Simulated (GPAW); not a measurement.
**Mg2Ge (Fm-3m): dielectric function**

What do local fields and a kernel do to the response of Mg2Ge (Fm-3m)?

Calculated with GPAW 26.7.0; LDA and many-body steps on it, plane waves.

The database entry behind the starting cell differs from later determinations by our own check (0.1 to 0.3 % short, probably kX units), so it need not match the best structure at ambient conditions.

## Step 1: The starting structure

It takes space group Fm-3m (No. 225, cubic). Conventional cell: a = 6.378 Å, b = 6.378 Å, c = 6.378 Å, α = 90.00°, β = 90.00°, γ = 90.00°. Mg has 4 Ge at 2.76 Å nearest. Nearest to Ge lie 8 Mg at 2.76 Å. Farther neighbours are not listed.

Structure file:

```cif
data_structure
_symmetry_space_group_name_H-M 'Fm-3m'
_symmetry_Int_Tables_number 225
_cell_length_a 6.3780
_cell_length_b 6.3780
_cell_length_c 6.3780
_cell_angle_alpha 90.000
_cell_angle_beta 90.000
_cell_angle_gamma 90.000
_cell_volume 259.45
loop_
_atom_site_label
_atom_site_type_symbol
_atom_site_symmetry_multiplicity
_atom_site_Wyckoff_symbol
_atom_site_fract_x
_atom_site_fract_y
_atom_site_fract_z
_atom_site_occupancy
Mg1 Mg 8 c 0.25000 0.75000 0.75000 1
Ge1 Ge 4 a 0.00000 0.00000 0.00000 1
```

The cell and positions come from the Crystallography Open Database and are kept as given unless a step says otherwise.

## Step 2: Empty states on the mesh, 8×8×8 mesh, 86 bands

This step: GPAW 26.7.0; DFT, LDA, plane waves, PAW.

The sums over transitions need many empty states on a uniform mesh; this step solves for them.

Contents of run.py:

```python
import json
import numpy as np
from gpaw.mpi import world
from gpaw import GPAW

calc = GPAW('gs.gpw').fixed_density(kpts={'size': (8, 8, 8), 'gamma': True},
    nbands=100,
    convergence={'bands': 86},
    txt='nscf.txt')
calc.write('full.gpw', mode='all')
res = {}
kpts = calc.get_ibz_k_points()
res['kpts'] = kpts
res['eigenvalues'] = [calc.get_eigenvalues(kpt=k) for k in range(len(kpts))]
res['n_electrons'] = calc.get_number_of_electrons()

if world.rank == 0:
    with open('result.json', 'w') as f:
        json.dump(res, f, default=lambda x: x.tolist())
```

Launch:

```console
mpirun -n 8 gpaw python run.py
```

Numbers of over 12 decimals in the logs are rounded to 6 here.

What it wrote:

```text
Diagonalizing LCAO Hamiltonian
Converting LCAO to pw mode
convergence criteria:
- Maximum integral of absolute [eigenst]ate change: 4e-08 eV^2 / valence electron
maximum number of iterations: 100

SCF iterations
|iter     |     time |      energy | eigst |  dens |
|iter:   1|  |             | +3.96 |       |
|iter:   2|  |             | +2.71 |       |
|iter:   3|  |             | +1.51 |       |
[...]
|iter:  10|  |             | -6.07 |       |
|iter:  11|  |             | -6.82 |       |
|iter:  12|  |             | -7.56c|       |
SCF steps: 12
  __  _  _
 | _ |_)|_||  |
 |__||  | ||/\| - 26.7.0

Input parameters:
  mode=PW(ecut=450.000000),
  convergence={'bands': 86},
  gpts=array([24, 24, 24]),
  kpts=MonkhorstPack(size=(8, 8, 8), gamma=True),
  maxiter=100,
  nbands=100,
  occupations=Occupations(name='fermi-dirac', width=0.001, fixmagmom=False),
  parallel={},
  xc=XC(name='LDA')
# Writing to full.gpw (mode='all')
  [... matrices ...]

timing:  # [seconds]
  Total: 0.055  # ━━━━━━━━━━━━━━━━━━━━━━━━━━━━━━━━━━━━━━━━━━━━━━━━━━━━━━━━━━━
```

It took 20 s on 8 MPI ranks of Arm Neoverse V1, shared host; peak memory 1.4 GiB.

This step gave:

```
gap                                                           : 0.1141 eV
k of the valence top                                          : 0, 0, 0
k of the conduction bottom                                    : 0.5, 0.5, 0
least direct gap                                              : 0.9275 eV
k points computed                                             : 29
lowest point of the top converged band, above the valence top : 52.7996 eV
```

On this mesh the gap is 0.114 eV.

## Step 3: RPA response

The response function is computed on a frequency grid, with local fields up to the given cutoff.

This step: linear response, RPA, on LDA, plane waves, PAW.

Contents of run.py:

```python
import json
import numpy as np
from gpaw.mpi import world
from gpaw.response.df import DielectricFunction

df = DielectricFunction('full.gpw',
    ecut=50,
    nbands=86,
    eta=0.2,
    frequencies={'type': 'nonlinear', 'domega0': 0.05, 'omega2': 10.0},
    intraband=False,
    txt='df.txt')
res = {'optical': {}, 'eels': []}
for d in 'x':
    y0, y = df.get_dielectric_function(direction=d, xc='RPA', filename=None)
    res['optical'][d] = [y0.real, y0.imag, y.real, y.imag]
res['w'] = df.get_frequencies()
for q_c in [[0.125, 0, 0], [0.25, 0, 0], [0.5, 0, 0], [0.75, 0, 0], [1.25, 0, 0]]:
    res['eels'].append(df.get_eels_spectrum(q_c=q_c, xc='RPA', filename=None))

if world.rank == 0:
    with open('result.json', 'w') as f:
        json.dump(res, f, default=lambda x: x.tolist())
```

Launch:

```console
mpirun -n 8 gpaw python run.py
```

What it wrote:

```text
Using integrator: PointIntegrator
NonLinearFrequencyDescriptor(from 0.000 to 135.886 eV, 411 points)
Nonperiodic BCs:  [False False False]
Using integrator: PointIntegrator
NonLinearFrequencyDescriptor(from 0.000 to 135.886 eV, 411 points)
Nonperiodic BCs:  [False False False]

Calculating chi0 body with:
    Ground state adapter containing:
    Number of spins: 1
    Number of kpoints: 512
    Number of irreducible kpoints: 29
    Number of completely occupied states: 12
    Number of partially occupied states: 12
    Occupied states memory: 2.53125 M / cpu

    Linear response parametrization:
    q_c: [0.0, 0.0, 0.0]
    Number of frequency points: 411
    Planewave cutoff: 50.0
    Number of bands: 86
    Number of planewaves: 59
    Broadening (eta): 0.2
    comm.size: 8
    kncomm.size: 8
    blockcomm.size: 1

    Memory estimate of potentially large arrays:
        chi0_wGG: 21.830612 M / cpu
Integrating chi0 body.

Symmetries of q_c:
    Direct symmetries (Uq -> q): 48
    Indirect symmetries (TUq -> q): 0
In total 48 allowed symmetries.

  [... matrices ...]
29 groups of equivalent kpoints. 94.3359375% reduction.

Integral kind: spectral function

Calculating chi0 optical extensions with:
    Ground state adapter containing:
    Number of spins: 1
    Number of kpoints: 512
    Number of irreducible kpoints: 29
    Number of completely occupied states: 12
    Number of partially occupied states: 12
    Occupied states memory: 2.53125 M / cpu

    Linear response parametrization:
    Number of frequency points: 411
    Planewave cutoff: 50.0
    Number of bands: 86
    Number of planewaves: 59
    Broadening (eta): 0.2
Integrating chi0 head and wings.

Symmetries of q_c:
    Direct symmetries (Uq -> q): 48
    Indirect symmetries (TUq -> q): 0
In total 48 allowed symmetries.

  [... matrices ...]
29 groups of equivalent kpoints. 94.3359375% reduction.

Integral kind: spectral function wings

Calculating chi0 body with:
    Ground state adapter containing:
    Number of spins: 1
    Number of kpoints: 512
    Number of irreducible kpoints: 29
    Number of completely occupied states: 12
    Number of partially occupied states: 12
    Occupied states memory: 2.53125 M / cpu

    Linear response parametrization:
    q_c: [0.125, 0.0, 0.0]
    Number of frequency points: 411
    Planewave cutoff: 50.0
    Number of bands: 86
    Number of planewaves: 58
    Broadening (eta): 0.2
    comm.size: 8
    kncomm.size: 8
    blockcomm.size: 1

    Memory estimate of potentially large arrays:
        chi0_wGG: 21.096863 M / cpu
Integrating chi0 body.

Symmetries of q_c:
    Direct symmetries (Uq -> q): 6
    Indirect symmetries (TUq -> q): 0
In total 6 allowed symmetries.

  [... matrices ...]
120 groups of equivalent kpoints. 76.5625% reduction.

Integral kind: spectral function

[... 4 further calls ...]
```

The job ended after 24 s (8 MPI ranks; peak memory 2.2 GiB; 3.1 min of CPU time).

Numbers from this step:

* ε at zero frequency: 19.45
* the same without local fields: 22.07

The static value is 19.45.

The ε₂ has structure finer than the step of the table below, so its rows give means over 1 eV, whole bins alone (the curve runs from 0 to 39.8 eV). Peaks (eV: height): xx, no local fields 2.4: 46.7; xx, local fields 2.6: 39.3.

RPA, broadening 0.2 eV. ε₂ against photon energy; means over each step:

| photon energy (eV) | xx, no local fields | xx, local fields |
| --- | --- | --- |
| 1 | 5.61 | 4.96 |
| 2 | 26.6 | 21.7 |
| 3 | 24.1 | 21.1 |
| 4 | 13.5 | 12.2 |
| 5 | 5.23 | 5.71 |
| 6 | 2.23 | 2.60 |
| 7 | 1.49 | 1.80 |
| 8 | 0.783 | 1.14 |
| 9 | 0.391 | 0.509 |
| 10 | 0.332 | 0.391 |
| 11 | 0.253 | 0.298 |
| 12 | 0.189 | 0.201 |
| 13 | 0.160 | 0.158 |
| 14 | 0.202 | 0.171 |
| 15 | 0.140 | 0.188 |
| 16 | 0.118 | 0.140 |
| 17 | 0.0959 | 0.136 |
| 18 | 0.0862 | 0.128 |
| 19 | 0.0816 | 0.132 |
| 20 | 0.0614 | 0.146 |
| 21 | 0.0471 | 0.124 |
| 22 | 0.0340 | 0.112 |
| 23 | 0.0295 | 0.0862 |
| 24 | 0.0269 | 0.0670 |
| 25 | 0.0280 | 0.0672 |
| 26 | 0.0263 | 0.0561 |
| 27 | 0.0248 | 0.0531 |
| 28 | 0.0203 | 0.0516 |
| 29 | 0.0164 | 0.0405 |
| 30 | 0.0134 | 0.0294 |
| 31 | 0.0108 | 0.0210 |
| 32 | 0.00969 | 0.0159 |
| 33 | 0.00942 | 0.0144 |
| 34 | 0.00780 | 0.0107 |
| 35 | 0.00714 | 0.00911 |
| 36 | 0.00716 | 0.00883 |
| 37 | 0.00648 | 0.00785 |
| 38 | 0.00593 | 0.00687 |
| 39 | 0.00565 | 0.00651 |

Optical limit, local fields. Loss function, xx against energy loss; read off at these points:

| energy loss (eV) | loss function, xx |
| --- | --- |
| 0 | 0 |
| 1 | 0.0102 |
| 2 | 0.0242 |
| 3 | 0.0457 |
| 4 | 0.0632 |
| 5 | 0.0873 |
| 6 | 0.112 |
| 7 | 0.194 |
| 8 | 0.196 |
| 9 | 0.243 |
| 10 | 0.582 |
| 11 | 1.07 |
| 12 | 3.09 |
| 13 | 6.13 |
| 14 | 1.68 |
| 15 | 1.60 |
| 16 | 0.797 |
| 17 | 0.606 |
| 18 | 0.480 |
| 19 | 0.354 |
| 20 | 0.405 |
| 21 | 0.293 |
| 22 | 0.254 |
| 23 | 0.190 |
| 24 | 0.132 |
| 25 | 0.138 |
| 26 | 0.101 |
| 27 | 0.0905 |
| 28 | 0.0899 |
| 29 | 0.0645 |
| 30 | 0.0435 |
| 31 | 0.0317 |
| 32 | 0.0225 |
| 33 | 0.0205 |
| 34 | 0.0144 |
| 35 | 0.0121 |
| 36 | 0.0114 |
| 37 | 0.00978 |
| 38 | 0.00846 |
| 39 | 0.00787 |

The -Im 1/eps(q) has structure finer than the step of the table below, so its rows give means over 2 eV, whole bins alone (the curve runs from 0 to 39.8 eV). Peaks (eV: height): q = 0.213 1/A 13.0: 4.96; q = 0.427 1/A 13.0: 3.87; q = 0.853 1/A 15.8: 2.34; q = 1.280 1/A 18.4: 1.36, 19.8: 1.53; q = 2.133 1/A 21.8: 0.390, 29.0: 0.449.

RPA, local fields; q along the first reciprocal vector. The -Im 1/eps(q) by energy loss; means over each step:

| energy loss (eV) | q = 0.213 1/A | q = 0.427 1/A | q = 0.853 1/A | q = 1.280 1/A | q = 2.133 1/A |
| --- | --- | --- | --- | --- | --- |
| 2 | 0.0149 | 0.0126 | 0.00993 | 0.00993 | 0.0179 |
| 4 | 0.0559 | 0.0489 | 0.0367 | 0.0563 | 0.0611 |
| 6 | 0.126 | 0.1000 | 0.114 | 0.153 | 0.104 |
| 8 | 0.228 | 0.231 | 0.197 | 0.192 | 0.119 |
| 10 | 0.573 | 0.516 | 0.456 | 0.268 | 0.145 |
| 12 | 3.15 | 2.18 | 0.772 | 0.425 | 0.172 |
| 14 | 2.56 | 2.88 | 1.39 | 0.482 | 0.178 |
| 16 | 0.941 | 1.24 | 2.10 | 0.785 | 0.229 |
| 18 | 0.491 | 0.622 | 1.45 | 1.23 | 0.247 |
| 20 | 0.353 | 0.371 | 0.551 | 1.31 | 0.301 |
| 22 | 0.235 | 0.211 | 0.261 | 0.787 | 0.328 |
| 24 | 0.113 | 0.107 | 0.133 | 0.345 | 0.334 |
| 26 | 0.0775 | 0.0717 | 0.0850 | 0.197 | 0.354 |
| 28 | 0.0488 | 0.0542 | 0.0623 | 0.129 | 0.389 |
| 30 | 0.0258 | 0.0335 | 0.0476 | 0.0854 | 0.383 |
| 32 | 0.0148 | 0.0206 | 0.0317 | 0.0531 | 0.291 |
| 34 | 0.0117 | 0.0149 | 0.0247 | 0.0377 | 0.232 |
| 36 | 0.0119 | 0.0130 | 0.0201 | 0.0270 | 0.177 |
| 38 | 0.0105 | 0.0117 | 0.0174 | 0.0253 | 0.154 |

## Step 4: ALDA response

This step: linear response, ALDA, on LDA, plane waves, PAW.

run.py: that of step 3 with these lines changed.

```diff
@@ -14,7 +14,7 @@
 for d in 'x':
-    y0, y = df.get_dielectric_function(direction=d, xc='RPA', filename=None)
+    y0, y = df.get_dielectric_function(direction=d, xc='ALDA', filename=None)
     res['optical'][d] = [y0.real, y0.imag, y.real, y.imag]
 res['w'] = df.get_frequencies()
-for q_c in [[0.125, 0, 0], [0.25, 0, 0], [0.5, 0, 0], [0.75, 0, 0], [1.25, 0, 0]]:
-    res['eels'].append(df.get_eels_spectrum(q_c=q_c, xc='RPA', filename=None))
+for q_c in [[0.5, 0, 0]]:
+    res['eels'].append(df.get_eels_spectrum(q_c=q_c, xc='ALDA', filename=None))
```

Launch:

```console
mpirun -n 8 gpaw python run.py
```

What it wrote:

```text
Using integrator: PointIntegrator
NonLinearFrequencyDescriptor(from 0.000 to 135.886 eV, 411 points)
Nonperiodic BCs:  [False False False]
Using integrator: PointIntegrator
NonLinearFrequencyDescriptor(from 0.000 to 135.886 eV, 411 points)
Nonperiodic BCs:  [False False False]

Calculating chi0 body with:
    Ground state adapter containing:
    Number of spins: 1
    Number of kpoints: 512
    Number of irreducible kpoints: 29
    Number of completely occupied states: 12
    Number of partially occupied states: 12
    Occupied states memory: 2.53125 M / cpu

    Linear response parametrization:
    q_c: [0.0, 0.0, 0.0]
    Number of frequency points: 411
    Planewave cutoff: 50.0
    Number of bands: 86
    Number of planewaves: 59
    Broadening (eta): 0.2
    comm.size: 8
    kncomm.size: 8
    blockcomm.size: 1

    Memory estimate of potentially large arrays:
        chi0_wGG: 21.830612 M / cpu
Integrating chi0 body.

Symmetries of q_c:
    Direct symmetries (Uq -> q): 48
    Indirect symmetries (TUq -> q): 0
In total 48 allowed symmetries.

  [... matrices ...]
29 groups of equivalent kpoints. 94.3359375% reduction.

Integral kind: spectral function

Calculating chi0 optical extensions with:
    Ground state adapter containing:
    Number of spins: 1
    Number of kpoints: 512
    Number of irreducible kpoints: 29
    Number of completely occupied states: 12
    Number of partially occupied states: 12
    Occupied states memory: 2.53125 M / cpu

    Linear response parametrization:
    Number of frequency points: 411
    Planewave cutoff: 50.0
    Number of bands: 86
    Number of planewaves: 59
    Broadening (eta): 0.2
Integrating chi0 head and wings.

Symmetries of q_c:
    Direct symmetries (Uq -> q): 48
    Indirect symmetries (TUq -> q): 0
[...]
In total: 0.999992 of the surface norm square could be covered on average

    RSHE of atom 2
      (l,m)   max weight  avg weight  included
[...]
[... further lines of this kind ...]
      In total: 1.000000 of the surface norm square is covered on average
      In total: 1.000000 of the surface norm square could be covered on average

  [... matrices ...]

Calculating chi0 body with:
    Ground state adapter containing:
    Number of spins: 1
    Number of kpoints: 512
    Number of irreducible kpoints: 29
    Number of completely occupied states: 12
    Number of partially occupied states: 12
    Occupied states memory: 2.53125 M / cpu

    Linear response parametrization:
    q_c: [0.5, 0.0, 0.0]
    Number of frequency points: 411
    Planewave cutoff: 50.0
    Number of bands: 86
    Number of planewaves: 52
    Broadening (eta): 0.2
    comm.size: 8
    kncomm.size: 8
    blockcomm.size: 1

    Memory estimate of potentially large arrays:
        chi0_wGG: 16.957763671875 M / cpu
Integrating chi0 body.

Symmetries of q_c:
    Direct symmetries (Uq -> q): 12
    Indirect symmetries (TUq -> q): 0
In total 12 allowed symmetries.

  [... matrices ...]
65 groups of equivalent kpoints. 87.3046875% reduction.

Integral kind: spectral function

Calculating ALDA kernel
Calculating f(G)
    Calculating PAW corrections

    RSHE of atom 0
      (l,m)   max weight  avg weight  included
[...]
(4,-2)  0.00000000  0.00000000  yes
      (4,-1)  0.00000000  0.00000000  yes
      In total: 0.999992 of the surface norm square is covered on average
      In total: 0.999992 of the surface norm square could be covered on average

    RSHE of atom 1
      (l,m)   max weight  avg weight  included
[... further lines of this kind ...]
      In total: 0.999992 of the surface norm square is covered on average
      In total: 0.999992 of the surface norm square could be covered on average

    RSHE of atom 2
      (l,m)   max weight  avg weight  included
      In total: 1.000000 of the surface norm square is covered on average
      In total: 1.000000 of the surface norm square could be covered on average
```

Run time: 9.2 s. Hardware: 8 MPI ranks; peak memory 2.2 GiB.

Numbers from this step:

- ε at zero frequency: 20.65
- the same without local fields: 22.07

The static value is 20.65.

## Step 5: RPA response, local-field cutoff (8×8×8 mesh, 86 bands, screening to 15 eV, broadening 0.2 eV)

This step: linear response, RPA, on LDA, plane waves, PAW.

run.py: that of step 4 with these lines changed.

```diff
@@ -6,3 +6,3 @@
 df = DielectricFunction('full.gpw',
-    ecut=50,
+    ecut=15,
     nbands=86,
@@ -14,3 +14,3 @@
 for d in 'x':
-    y0, y = df.get_dielectric_function(direction=d, xc='ALDA', filename=None)
+    y0, y = df.get_dielectric_function(direction=d, xc='RPA', filename=None)
     res['optical'][d] = [y0.real, y0.imag, y.real, y.imag]
@@ -18,3 +18,3 @@
 for q_c in [[0.5, 0, 0]]:
-    res['eels'].append(df.get_eels_spectrum(q_c=q_c, xc='ALDA', filename=None))
+    res['eels'].append(df.get_eels_spectrum(q_c=q_c, xc='RPA', filename=None))
```

Launch:

```console
mpirun -n 8 gpaw python run.py
```

What it wrote:

```text
Using integrator: PointIntegrator
NonLinearFrequencyDescriptor(from 0.000 to 135.886 eV, 411 points)
Nonperiodic BCs:  [False False False]
Using integrator: PointIntegrator
NonLinearFrequencyDescriptor(from 0.000 to 135.886 eV, 411 points)
Nonperiodic BCs:  [False False False]

Calculating chi0 body with:
    Ground state adapter containing:
    Number of spins: 1
    Number of kpoints: 512
    Number of irreducible kpoints: 29
    Number of completely occupied states: 12
    Number of partially occupied states: 12
    Occupied states memory: 2.53125 M / cpu

    Linear response parametrization:
    q_c: [0.0, 0.0, 0.0]
    Number of frequency points: 411
    Planewave cutoff: 15.0
    Number of bands: 86
    Number of planewaves: 15
    Broadening (eta): 0.2
    comm.size: 8
    kncomm.size: 8
    blockcomm.size: 1

    Memory estimate of potentially large arrays:
        chi0_wGG: 1.411057 M / cpu
Integrating chi0 body.

Symmetries of q_c:
    Direct symmetries (Uq -> q): 48
    Indirect symmetries (TUq -> q): 0
In total 48 allowed symmetries.

  [... matrices ...]
29 groups of equivalent kpoints. 94.3359375% reduction.

Integral kind: spectral function

Calculating chi0 optical extensions with:
    Ground state adapter containing:
    Number of spins: 1
    Number of kpoints: 512
    Number of irreducible kpoints: 29
    Number of completely occupied states: 12
    Number of partially occupied states: 12
    Occupied states memory: 2.53125 M / cpu

    Linear response parametrization:
    Number of frequency points: 411
    Planewave cutoff: 15.0
    Number of bands: 86
    Number of planewaves: 15
    Broadening (eta): 0.2
Integrating chi0 head and wings.

Symmetries of q_c:
    Direct symmetries (Uq -> q): 48
    Indirect symmetries (TUq -> q): 0
In total 48 allowed symmetries.

  [... matrices ...]
29 groups of equivalent kpoints. 94.3359375% reduction.

Integral kind: spectral function wings

Calculating chi0 body with:
    Ground state adapter containing:
    Number of spins: 1
    Number of kpoints: 512
    Number of irreducible kpoints: 29
    Number of completely occupied states: 12
    Number of partially occupied states: 12
    Occupied states memory: 2.53125 M / cpu

    Linear response parametrization:
    q_c: [0.5, 0.0, 0.0]
    Number of frequency points: 411
    Planewave cutoff: 15.0
    Number of bands: 86
    Number of planewaves: 8
    Broadening (eta): 0.2
    comm.size: 8
    kncomm.size: 8
    blockcomm.size: 1

    Memory estimate of potentially large arrays:
        chi0_wGG: 0.4013671875 M / cpu
Integrating chi0 body.

Symmetries of q_c:
    Direct symmetries (Uq -> q): 12
    Indirect symmetries (TUq -> q): 0
In total 12 allowed symmetries.

  [... matrices ...]
65 groups of equivalent kpoints. 87.3046875% reduction.

Integral kind: spectral function
```

Wall time 7.7 s (8 MPI ranks); peak memory 1.9 GiB; 61 s of CPU time.

Numbers from this step:

```yaml
eps_at_zero_frequency: 20.24
the_same_without_local_fields: 22.07
```

The static value is 20.24.

The ε₂ has structure finer than the step of the table below, so its rows give means over 1 eV, whole bins alone (the curve runs from 0 to 39.8 eV). Peaks (eV: height): xx, no local fields 2.4: 46.7; xx, local fields 2.6: 39.3.

RPA, broadening 0.2 eV. The ε₂ by photon energy; means over each step:

| photon energy (eV) | xx, no local fields | xx, local fields |
| --- | --- | --- |
| 1 | 5.61 | 5.50 |
| 2 | 26.6 | 23.5 |
| 3 | 24.1 | 20.9 |
| 4 | 13.5 | 11.9 |
| 5 | 5.23 | 5.47 |
| 6 | 2.23 | 2.56 |
| 7 | 1.49 | 1.77 |
| 8 | 0.783 | 1.07 |
| 9 | 0.391 | 0.490 |
| 10 | 0.332 | 0.378 |
| 11 | 0.253 | 0.280 |
| 12 | 0.189 | 0.194 |
| 13 | 0.160 | 0.158 |
| 14 | 0.202 | 0.165 |
| 15 | 0.140 | 0.179 |
| 16 | 0.118 | 0.135 |
| 17 | 0.0959 | 0.136 |
| 18 | 0.0862 | 0.126 |
| 19 | 0.0816 | 0.130 |
| 20 | 0.0614 | 0.142 |
| 21 | 0.0471 | 0.125 |
| 22 | 0.0340 | 0.112 |
| 23 | 0.0295 | 0.0883 |
| 24 | 0.0269 | 0.0713 |
| 25 | 0.0280 | 0.0708 |
| 26 | 0.0263 | 0.0613 |
| 27 | 0.0248 | 0.0624 |
| 28 | 0.0203 | 0.0578 |
| 29 | 0.0164 | 0.0434 |
| 30 | 0.0134 | 0.0289 |
| 31 | 0.0108 | 0.0200 |
| 32 | 0.00969 | 0.0156 |
| 33 | 0.00942 | 0.0140 |
| 34 | 0.00780 | 0.0103 |
| 35 | 0.00714 | 0.00868 |
| 36 | 0.00716 | 0.00822 |
| 37 | 0.00648 | 0.00705 |
| 38 | 0.00593 | 0.00614 |
| 39 | 0.00565 | 0.00578 |

[end of part 1 of 2]

[Paths, hosts, dates, memory and timing lines, banners, echoed tables and standing remarks are left out of the program output.]

[Logs are printed without paths, hosts, clocks, repeated set-up lines and the standing remarks that a program may print on its own settings, such as how far it seeks lower states.]

[Runs of the session that timed out or met a known fault of the program may be left out.]

[Hosts, paths, dates, database ids (printed as entryN), source tags and the programs' standing remarks are cut or masked in the printed files.]
